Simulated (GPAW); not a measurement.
**AgI: convergence and level of theory in optics**

How far do the settings move the optical read-outs of AgI? The cell comes from an older database entry, whose edges can differ from later determinations, mostly by under a per cent.

Main program and level: GPAW 26.7.0; DFT, PBE, plane-wave PAW (GPAW data sets), scalar-relativistic, RPA, optical limit.

The database entry behind the starting cell differs from later determinations by our own check (about 0.3 % short), so it need not match the best structure at ambient conditions.

### Step 1. The structure

Symmetry: F-43m, No. 216, cubic system. Conventional cell: a = 6.473 Å, b = 6.473 Å, c = 6.473 Å, α = 90.00°, β = 90.00°, γ = 90.00°. I has 4 Ag at 2.80 Å nearest. Nearest to Ag lie 4 I at 2.80 Å. Farther neighbours and most contacts between anions are not listed.

As a file:

```
I Ag
1.0
     0.00000    3.23650    3.23650
     3.23650    0.00000    3.23650
     3.23650    3.23650    0.00000
I Ag
1 1
Cartesian
  4.8548 4.8548 4.8548
  0.0000 0.0000 0.0000
```

### Step 2. Ground state

First the ground state: is it a metal or has it a gap?

This step: DFT, PBE, plane-wave PAW (GPAW data sets), scalar-relativistic, ground state (GPAW 26.7.0).

The input, gs.py:

```python
from ase import Atoms
from ase.dft.bandgap import bandgap
from gpaw import GPAW, PW, FermiDirac

atoms = Atoms(['I', 'Ag'],
              cell=[[0.000000000000, 3.236500000000, 3.236500000000],
                    [3.236500000000, 0.000000000000, 3.236500000000],
                    [3.236500000000, 3.236500000000, 0.000000000000]],
              scaled_positions=[[0.750000000000, 0.750000000000, 0.750000000000],
                                [0.000000000000, 0.000000000000, 0.000000000000]],
              pbc=[True, True, True])
atoms.calc = GPAW(mode=PW(500), xc='PBE', kpts={'size': (6, 6, 6), 'gamma': True},
                  occupations=FermiDirac(0.05), maxiter=150, txt='gs.txt')
print('energy (eV)', atoms.get_potential_energy())
print('Fermi level (eV)', atoms.calc.get_fermi_level())
print('valence electrons', atoms.calc.get_number_of_electrons())
print('gap (eV)', bandgap(atoms.calc, output=None)[0])
print('direct gap (eV)', bandgap(atoms.calc, direct=True, output=None)[0])
atoms.calc.write('gs.gpw')
```

Command:

```sh
$ OMP_NUM_THREADS=1 python gs.py
```

Numbers of over 12 decimals in the logs are rounded to 6 here.

What it wrote:

```text
__  _  _
 | _ |_)|_||  |
 |__||  | ||/\| - 26.7.0

Versions:
  Python: 3.12.14
  ASE:    3.29.0
  Numpy:  2.5.5
  Scipy:  1.18.1
  Libxc:  7.0.0

Input parameters:
  mode=PW(ecut=500.0),
  kpts=MonkhorstPack(size=(6, 6, 6), gamma=True),
  maxiter=150,
  occupations=Occupations(name='fermi-dirac', width=0.05, fixmagmom=False),
  xc=XC(name='PBE')

Diagonalizing LCAO Hamiltonian
Converting LCAO to pw mode

[...]
|          4 |        -1.122 |     2.000 |
|          5 |        -1.122 |     2.000 |
[...]
|         14 |         8.895 |     0.000 |
|         15 |         8.895 |     0.000 |

Gap: 1.337 eV
Transition (v -> c):
  (s=0, k=0, n=11, [0.00, 0.00, 0.00]) -> (s=0, k=0, n=12, [0.00, 0.00, 0.00])
No difference between direct/indirect transitions

--- standard output ---
energy (eV) -4.847518
Fermi level (eV) 3.855531
valence electrons 24.0
gap (eV) 1.337191
direct gap (eV) 1.337191
[key lines of the parts left out:]
Converged in 8 steps
Free energy:      -4.847518
dipole moment: (-15.058898, -15.058898, -15.058898)  # |e|*Ang
```

The job ended after 6.3 s (1 thread of Intel Xeon Platinum 8488C (Sapphire Rapids), shared host; peak memory 0.15 GiB).

This step gave:

- energy: -4.848 eV
- Fermi energy: 3.856 eV
- gap on the k-mesh: 1.337 eV
- direct gap on the mesh: 1.337 eV
- electrons: 24

There is a gap, 1.34 eV on this mesh (points off the mesh can give less), so no carriers' term is needed.

### Step 3. Bands for the response

The response needs many more empty bands than the density does.

This step: DFT, PBE, plane-wave PAW (GPAW data sets), scalar-relativistic, bands at fixed density (GPAW 26.7.0).

The input, nscf.py:

```python
from ase.dft.bandgap import bandgap
from gpaw import GPAW, FermiDirac

calc = GPAW('gs.gpw').fixed_density(kpts={'size': (9, 9, 9), 'gamma': True}, nbands=52, convergence={'bands': 46},
                                    occupations=FermiDirac(0.001), txt='nscf.txt')
print('gap (eV)', bandgap(calc, output=None)[0])
print('direct gap (eV)', bandgap(calc, direct=True, output=None)[0])
print('top band over the Fermi level (eV)', min(calc.get_eigenvalues(kpt=k)[45] for k in range(len(calc.get_ibz_k_points()))) - calc.get_fermi_level())
calc.write('full.gpw', mode='all')
```

Command:

```sh
$ OMP_NUM_THREADS=1 python nscf.py
```

What it wrote:

```text
Diagonalizing LCAO Hamiltonian
Converting LCAO to pw mode
convergence criteria:
- Maximum integral of absolute [eigenst]ate change: 4e-08 eV^2 / valence electron
maximum number of iterations: 150

SCF iterations
|iter     |      energy | eigst |  dens |
|iter:   1||             | +3.63 |       |
|iter:   2||             | +2.24 |       |
|iter:   3||             | +1.19 |       |
[...]
|iter:  11||             | -6.52 |       |
|iter:  12||             | -7.30 |       |
|iter:  13||             | -7.85c|       |
SCF steps: 13
  __  _  _
 | _ |_)|_||  |
 |__||  | ||/\| - 26.7.0

Versions:
  Python: 3.12.14
  ASE:    3.29.0
  Numpy:  2.5.5
  Scipy:  1.18.1
  Libxc:  7.0.0

Input parameters:
  mode=PW(ecut=500.0),
  convergence={'bands': 46},
  gpts=array([24, 24, 24]),
  kpts=MonkhorstPack(size=(9, 9, 9), gamma=True),
  maxiter=150,
  nbands=52,
  occupations=Occupations(name='fermi-dirac', width=0.001, fixmagmom=False),
  parallel={},
  xc=XC(name='PBE')

--- standard output ---
gap (eV) 1.337191
direct gap (eV) 1.337191
top band over the Fermi level (eV) 31.571034
```

Wall time 43 s (1 thread); peak memory 0.22 GiB.

### Step 4. Dielectric function, RPA

Local fields let the induced charge screen the field inside the cell, which as a rule lowers ε, most along directions where the density is uneven.

This step: DFT, PBE, plane-wave PAW (GPAW data sets), scalar-relativistic, RPA, optical limit (GPAW 26.7.0).

The input, df.py:

```python
from gpaw.response.df import DielectricFunction

df = DielectricFunction('full.gpw', frequencies={'type': 'nonlinear', 'domega0': 0.03, 'omega2': 8},
                        ecut=30,
                        eta=0.1,
                        nbands=46,
                        txt='df.txt')
for direction in ['x']:
    df.get_dielectric_function(xc='RPA', direction=direction, filename=f'df_{direction}.csv')
```

Command:

```sh
$ OMP_NUM_THREADS=1 python df.py
```

What it wrote:

```text
Using integrator: PointIntegrator
NonLinearFrequencyDescriptor(from 0.000 to 89.957 eV, 531 points)
Nonperiodic BCs:  [False False False]
Using integrator: PointIntegrator
NonLinearFrequencyDescriptor(from 0.000 to 89.957 eV, 531 points)
Nonperiodic BCs:  [False False False]

Calculating chi0 body with:
    Ground state adapter containing:
    Number of spins: 1
    Number of kpoints: 729
    Number of irreducible kpoints: 35
    Number of completely occupied states: 12
    Number of partially occupied states: 12

    Linear response parametrization:
    q_c: [0.0, 0.0, 0.0]
[...]
Calculating chi0 optical extensions with:
    Ground state adapter containing:
    Number of spins: 1
    Number of kpoints: 729
    Number of irreducible kpoints: 35
    Number of completely occupied states: 12
    Number of partially occupied states: 12

    Linear response parametrization:
    Number of frequency points: 531
    Planewave cutoff: 30.0
    Number of bands: 46
    Number of planewaves: 27
    Broadening (eta): 0.1
Integrating chi0 head and wings.

Symmetries of q_c:
    Direct symmetries (Uq -> q): 24
    Indirect symmetries (TUq -> q): 24
In total 48 allowed symmetries.

35 groups of equivalent kpoints. 95.198903% reduction.

Integral kind: spectral function wings
```

Elapsed: 8.4 s, on 1 thread; peak memory 0.25 GiB.

This step gave:

```
electronic dielectric constant ε∞, mean over x, y and z (by symmetry where fewer were run) : 5.066
main peak of Im epsilon, first axis                                                        : 5.517 eV
centre of weight of the strongest loss peak in the window                                  : 16.40 eV
```

The Im ε, E ∥ x has structure finer than the step of the table below, so its rows give means over 1 eV, whole bins alone (the curve runs from 0 to 29.9 eV). Peaks (eV: height): 1.9: 2.33, 3.3: 3.77, 3.8: 4.83, 4.7: 4.11, 5.5: 7.13, 6.9: 5.75, 7.8: 4.80.

Values under the direct gap are tails of Lorentzian lines. Table of Im ε, E ∥ x by photon energy; means over each step:

photon energy (eV), Im ε, E ∥ x and a bar:
```
        1       0.30 
        2       1.12 #####
        3       2.32 #############
        4       3.32 ###################
        5       4.12 #########################
        6       4.74 #############################
        7       4.98 ##############################
        8       3.93 #######################
        9       2.14 ############
       10       1.95 ###########
       11       1.48 ########
       12       0.98 #####
       13       0.77 ###
       14       0.72 ###
       15       0.88 ####
       16       0.68 ###
       17       0.67 ###
       18       0.53 ##
       19       0.46 #
       20       0.45 #
       21       0.40 #
       22       0.39 #
       23       0.36 #
       24       0.30 
       25       0.28 
       26       0.28 
       27       0.26 
       28       0.27 
       29       0.26
```

### Step 5. Local-field cutoff, 20 eV

The size of the dielectric matrix is changed.

Edit df.py of step 4 so:

```diff
@@ -3,3 +3,3 @@
 df = DielectricFunction('full.gpw', frequencies={'type': 'nonlinear', 'domega0': 0.03, 'omega2': 8},
-                        ecut=30,
+                        ecut=20,
                         eta=0.1,
```

Command:

```sh
$ OMP_NUM_THREADS=1 python df.py
```

What it wrote:

```text
Using integrator: PointIntegrator
NonLinearFrequencyDescriptor(from 0.000 to 89.957 eV, 531 points)
Nonperiodic BCs:  [False False False]
Using integrator: PointIntegrator
NonLinearFrequencyDescriptor(from 0.000 to 89.957 eV, 531 points)
Nonperiodic BCs:  [False False False]

Calculating chi0 body with:
    Ground state adapter containing:
    Number of spins: 1
    Number of kpoints: 729
    Number of irreducible kpoints: 35
    Number of completely occupied states: 12
    Number of partially occupied states: 12

    Linear response parametrization:
    q_c: [0.0, 0.0, 0.0]
[...]
Calculating chi0 optical extensions with:
    Ground state adapter containing:
    Number of spins: 1
    Number of kpoints: 729
    Number of irreducible kpoints: 35
    Number of completely occupied states: 12
    Number of partially occupied states: 12

    Linear response parametrization:
    Number of frequency points: 531
    Planewave cutoff: 20.0
    Number of bands: 46
    Number of planewaves: 15
    Broadening (eta): 0.1
Integrating chi0 head and wings.

Symmetries of q_c:
    Direct symmetries (Uq -> q): 24
    Indirect symmetries (TUq -> q): 24
In total 48 allowed symmetries.

35 groups of equivalent kpoints. 95.198903% reduction.

Integral kind: spectral function wings
```

It took 8.1 s on 1 thread; peak memory 0.24 GiB.

This step gave:

```
electronic dielectric constant ε∞, mean over x, y and z (by symmetry where fewer were run) : 5.073
main peak of Im epsilon, first axis                                                        : 5.511 eV
centre of weight of the strongest loss peak in the window                                  : 16.68 eV
```

The local-field cutoff is low, so local fields may not be converged.

The Im ε has structure finer than the step of the table below, so its rows give means over 1 eV, whole bins alone (the curve runs from 0 to 29.9 eV). Peaks (eV: height): base run 1.9: 2.33, 3.3: 3.77, 3.8: 4.83, 4.7: 4.11, 5.5: 7.13, 6.9: 5.75, 7.8: 4.80; local-field cutoff, 20 eV 1.9: 2.35, 3.3: 3.82, 3.8: 4.92, 4.7: 4.09, 5.5: 6.96, 6.9: 5.80, 7.8: 4.83.

The runs together. Table of Im ε by photon energy; means over each step:

```tsv
photon energy (eV)	base run	local-field cutoff, 20 eV
1	0.302	0.305
2	1.12	1.13
3	2.32	2.36
4	3.32	3.33
5	4.12	4.05
6	4.74	4.57
7	4.98	5.02
8	3.93	3.95
9	2.14	2.14
10	1.95	1.97
11	1.48	1.48
12	0.976	0.992
13	0.774	0.786
14	0.721	0.740
15	0.880	0.906
16	0.683	0.698
17	0.668	0.686
18	0.532	0.554
19	0.456	0.475
20	0.445	0.476
21	0.402	0.427
22	0.394	0.419
23	0.356	0.371
24	0.296	0.316
25	0.282	0.303
26	0.281	0.298
27	0.262	0.274
28	0.265	0.269
29	0.256	0.256
```

ε∞ stays at 5.07, the main peak hardly moves (5.517 to 5.511 eV) and the centre of weight of the strongest loss peak goes from 16.4 to 16.7 eV, at about the same cost with the bands' step included (this step alone took 8.1 s, against 8.4 s).

### Step 6. Fewer bands

Transitions reach only as high as the empty bands summed, and the bands left out also lower the static response.

The input, df.py:

```python
from gpaw.response.df import DielectricFunction

df = DielectricFunction('full.gpw', frequencies={'type': 'nonlinear', 'domega0': 0.03, 'omega2': 8},
                        ecut=30,
                        eta=0.1,
                        nbands=23,
                        txt='df.txt')
for direction in ['x']:
    df.get_dielectric_function(xc='RPA', direction=direction, filename=f'df_{direction}.csv')
```

Command:

```sh
$ OMP_NUM_THREADS=1 python df.py
```

What it wrote:

```text
Using integrator: PointIntegrator
NonLinearFrequencyDescriptor(from 0.000 to 70.925 eV, 507 points)
Nonperiodic BCs:  [False False False]
Using integrator: PointIntegrator
NonLinearFrequencyDescriptor(from 0.000 to 70.925 eV, 507 points)
Nonperiodic BCs:  [False False False]

Calculating chi0 body with:
    Ground state adapter containing:
    Number of spins: 1
    Number of kpoints: 729
    Number of irreducible kpoints: 35
    Number of completely occupied states: 12
    Number of partially occupied states: 12

    Linear response parametrization:
    q_c: [0.0, 0.0, 0.0]
[...]
Calculating chi0 optical extensions with:
    Ground state adapter containing:
    Number of spins: 1
    Number of kpoints: 729
    Number of irreducible kpoints: 35
    Number of completely occupied states: 12
    Number of partially occupied states: 12

    Linear response parametrization:
    Number of frequency points: 507
    Planewave cutoff: 30.0
    Number of bands: 23
    Number of planewaves: 27
    Broadening (eta): 0.1
Integrating chi0 head and wings.

Symmetries of q_c:
    Direct symmetries (Uq -> q): 24
    Indirect symmetries (TUq -> q): 24
In total 48 allowed symmetries.

35 groups of equivalent kpoints. 95.198903% reduction.

Integral kind: spectral function wings
```

Elapsed: 5.2 s, on 1 thread; peak memory 0.24 GiB.

Read-outs, printed or worked out from the files:

| Quantity | Value |
| --- | --- |
| electronic dielectric constant ε∞, mean over x, y and z (by symmetry where fewer were run) | 4.995 |
| main peak of Im epsilon, first axis | 5.519 eV |

The runs together. Im ε against photon energy; read off at these points:

```tsv
photon energy (eV)	base run	fewer bands
0.0	0	0
1.0	0.136	0.136
2.0	2.02	2.02
3.0	1.76	1.75
3.8	4.77	4.73
4.0	4.28	4.24
4.7	4.11	4.06
5.0	3.36	3.31
5.5	7.05	6.90
6.0	4.68	4.60
7.0	5.52	5.45
7.8	4.68	4.61
8.0	4.63	4.65
9.0	1.86	1.91
10.0	1.78	1.84
11.0	1.37	1.44
12.0	1.11	-
13.0	0.757	-
14.0	0.728	-
15.0	0.931	-
16.0	0.655	-
17.0	0.731	-
18.0	0.557	-
19.0	0.431	-
20.0	0.425	-
21.0	0.394	-
22.0	0.383	-
23.0	0.327	-
24.0	0.285	-
25.0	0.275	-
26.0	0.263	-
27.0	0.253	-
28.0	0.287	-
29.0	0.274	-
```

ε∞ goes from 5.07 to 5.00 and the main peak stays at 5.52 eV, at about the same cost with the bands' step included (this step alone took 5.2 s, against 8.4 s).

### Step 7. Scissors of 2 eV

The gap is opened by hand; the transitions move up and the static response falls.

Edit df.py of step 6 so:

```diff
@@ -5,3 +5,4 @@
                         eta=0.1,
-                        nbands=23,
+                        nbands=46,
+                        eshift=2,
                         txt='df.txt')
```

Command:

```sh
$ OMP_NUM_THREADS=1 python df.py
```

What it wrote:

```text
Using integrator: PointIntegrator
NonLinearFrequencyDescriptor(from 0.000 to 89.957 eV, 531 points)
Nonperiodic BCs:  [False False False]
Using integrator: PointIntegrator
NonLinearFrequencyDescriptor(from 0.000 to 89.957 eV, 531 points)
Nonperiodic BCs:  [False False False]

Calculating chi0 body with:
    Ground state adapter containing:
    Number of spins: 1
    Number of kpoints: 729
    Number of irreducible kpoints: 35
    Number of completely occupied states: 12
    Number of partially occupied states: 12

    Linear response parametrization:
    q_c: [0.0, 0.0, 0.0]
[...]
Calculating chi0 optical extensions with:
    Ground state adapter containing:
    Number of spins: 1
    Number of kpoints: 729
    Number of irreducible kpoints: 35
    Number of completely occupied states: 12
    Number of partially occupied states: 12

    Linear response parametrization:
    Number of frequency points: 531
    Planewave cutoff: 30.0
    Number of bands: 46
    Number of planewaves: 27
    Broadening (eta): 0.1
Integrating chi0 head and wings.

Symmetries of q_c:
    Direct symmetries (Uq -> q): 24
    Indirect symmetries (TUq -> q): 24
In total 48 allowed symmetries.

35 groups of equivalent kpoints. 95.198903% reduction.

Integral kind: spectral function wings
```

It took 8.2 s on 1 thread; peak memory 0.25 GiB.

Numbers from this step:

| Item | Value |
| --- | --- |
| electronic dielectric constant ε∞, mean over x, y and z (by symmetry where fewer were run) | 3.920 |
| main peak of Im epsilon, first axis | 7.516 eV |
| centre of weight of the strongest loss peak in the window | 18.98 eV |

(Part 1 of 2 ends here.)

[Machine, clock and banner lines and Python warnings are left out of the logs.]

[Logs are printed without paths, hosts, clocks, repeated set-up lines and the standing remarks that a program may print on its own settings, such as how far it seeks lower states.]

[Hosts, paths, dates, database ids (printed as entryN), source tags and the programs' standing remarks are cut or masked in the printed files.]
